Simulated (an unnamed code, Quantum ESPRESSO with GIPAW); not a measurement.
# Working through the 1H shielding tensor of Be(OH)2 (Behoite)

A GIPAW calculation (PBEsol, plane-wave PAW, Quantum ESPRESSO with GIPAW in a patched development version; no macroscopic shape term) gives this shielding tensor, in ppm and Cartesian axes, for one H site of Be(OH)2 (Behoite) (atom 13; bound to O, H bond to O at 1.78 Å; site symmetry 1):

```
     26.642       -1.586       12.118
     -1.264        5.709        1.316
     11.882        1.030       12.794
```

The cell is the P2_12_12_1 form of a database entry, atoms relaxed, static and at 0 K.

Shifts follow from reference lines fitted to measured solids with this functional and these files. 1H: δ = (29.71 − σ) / 1.204, zero at TMS, fitted to 11 measured values, from Ca(BH4)2, Ca(OH)2, CsH2PO4, LiBH4, LiH, MgH2, NaH, NaOH and NH4H2PO4, with a scatter of 0.61 ppm r.m.s., with σ taken with the shape term of a sphere (8.4 ppm here). Kinds of site that fitted badly were split off after the misses were seen, so the scatter is that of the points kept.

**Task.** Find the isotropic shielding, the principal values, span and skew, and the reduced anisotropy and asymmetry, and turn them into shifts.

1. The isotropic value is a third of the trace: (26.642 + 5.709 + 12.794) / 3 = 15.05 ppm.

2. Line positions depend to first order on the symmetric part alone, (σ + σᵀ)/2. The antisymmetric part, at most 0.16 ppm here, drops out. Less the isotropic value, the symmetric part is

```
     11.594       -1.425       12.000
     -1.425       -9.339        1.173
     12.000        1.173       -2.254
```

3. For this traceless matrix D, let p = tr(D²)/6 = 86.92 and q = det(D)/2 = 768.7. With φ = arccos(q / p^(3/2)) / 3 = 6.15°, the eigenvalues are 2√p cos(φ + 120°·m): 18.54, -7.54 and -11.00. So σ11 = 4.05, σ22 = 7.51 and σ33 = 33.59 ppm.

4. Span Ω = σ33 − σ11 = 29.54 ppm. Skew κ = 3(σ_iso − σ22)/Ω = 0.77.

5. In the Haeberlen order, zz is the value farthest from σ_iso (33.59), yy the nearest (7.51). The reduced anisotropy is σ_zz − σ_iso = 18.54 ppm and η = (σ_yy − σ_xx)/(σ_zz − σ_iso) = 0.19.

6. On the shift scale δ = (29.71 − σ − 8.36) / 1.204: δ_iso = 5.23 ppm, δ11 = 14.37, δ22 = 11.49, δ33 = -10.17 ppm. From the shielding alone, a static powder pattern of a rigid site has its edges at δ11 and δ33 and its peak at δ22; dipolar couplings among these abundant spins would blur it. The line's scatter, 0.61 ppm, is the least error to expect on δ_iso. The slope was fitted to isotropic values, so its use on principal values is an assumption. The sphere's term is a rough estimate taken as isotropic; its anisotropy can move the principal values by a few ppm, most in hexagonal and trigonal cells, where this build's susceptibility is unreliable.

Wall times in the study that this comes from, which may hold more runs than are used here (PBEsol, BeH2O2, 20 atoms, k-mesh 3×3×2, cutoff 55 Ry), all on 4 MPI ranks of Arm Neoverse V1, shared host:

| program | run | wall time |
| --- | --- | --- |
| Quantum ESPRESSO's pw.x | SCF | 37 s |
| Quantum ESPRESSO's gipaw.x | NMR shieldings | 2.9 min |

Each time is that of one step. Some steps read the files of earlier runs, which need not all be listed here.

[Banner, clock, file and message-heading lines were taken out of the pw.x and gipaw.x logs.]

[Logs are printed without paths, hosts, clocks, repeated set-up lines and the standing remarks that a program may print on its own settings, such as how far it seeks lower states.]

[Hosts, paths, dates, database ids (printed as entryN), source tags and the programs' standing remarks are cut or masked in the printed files.]

[This study's Quantum ESPRESSO runs used a patched development version (8.0dev).]
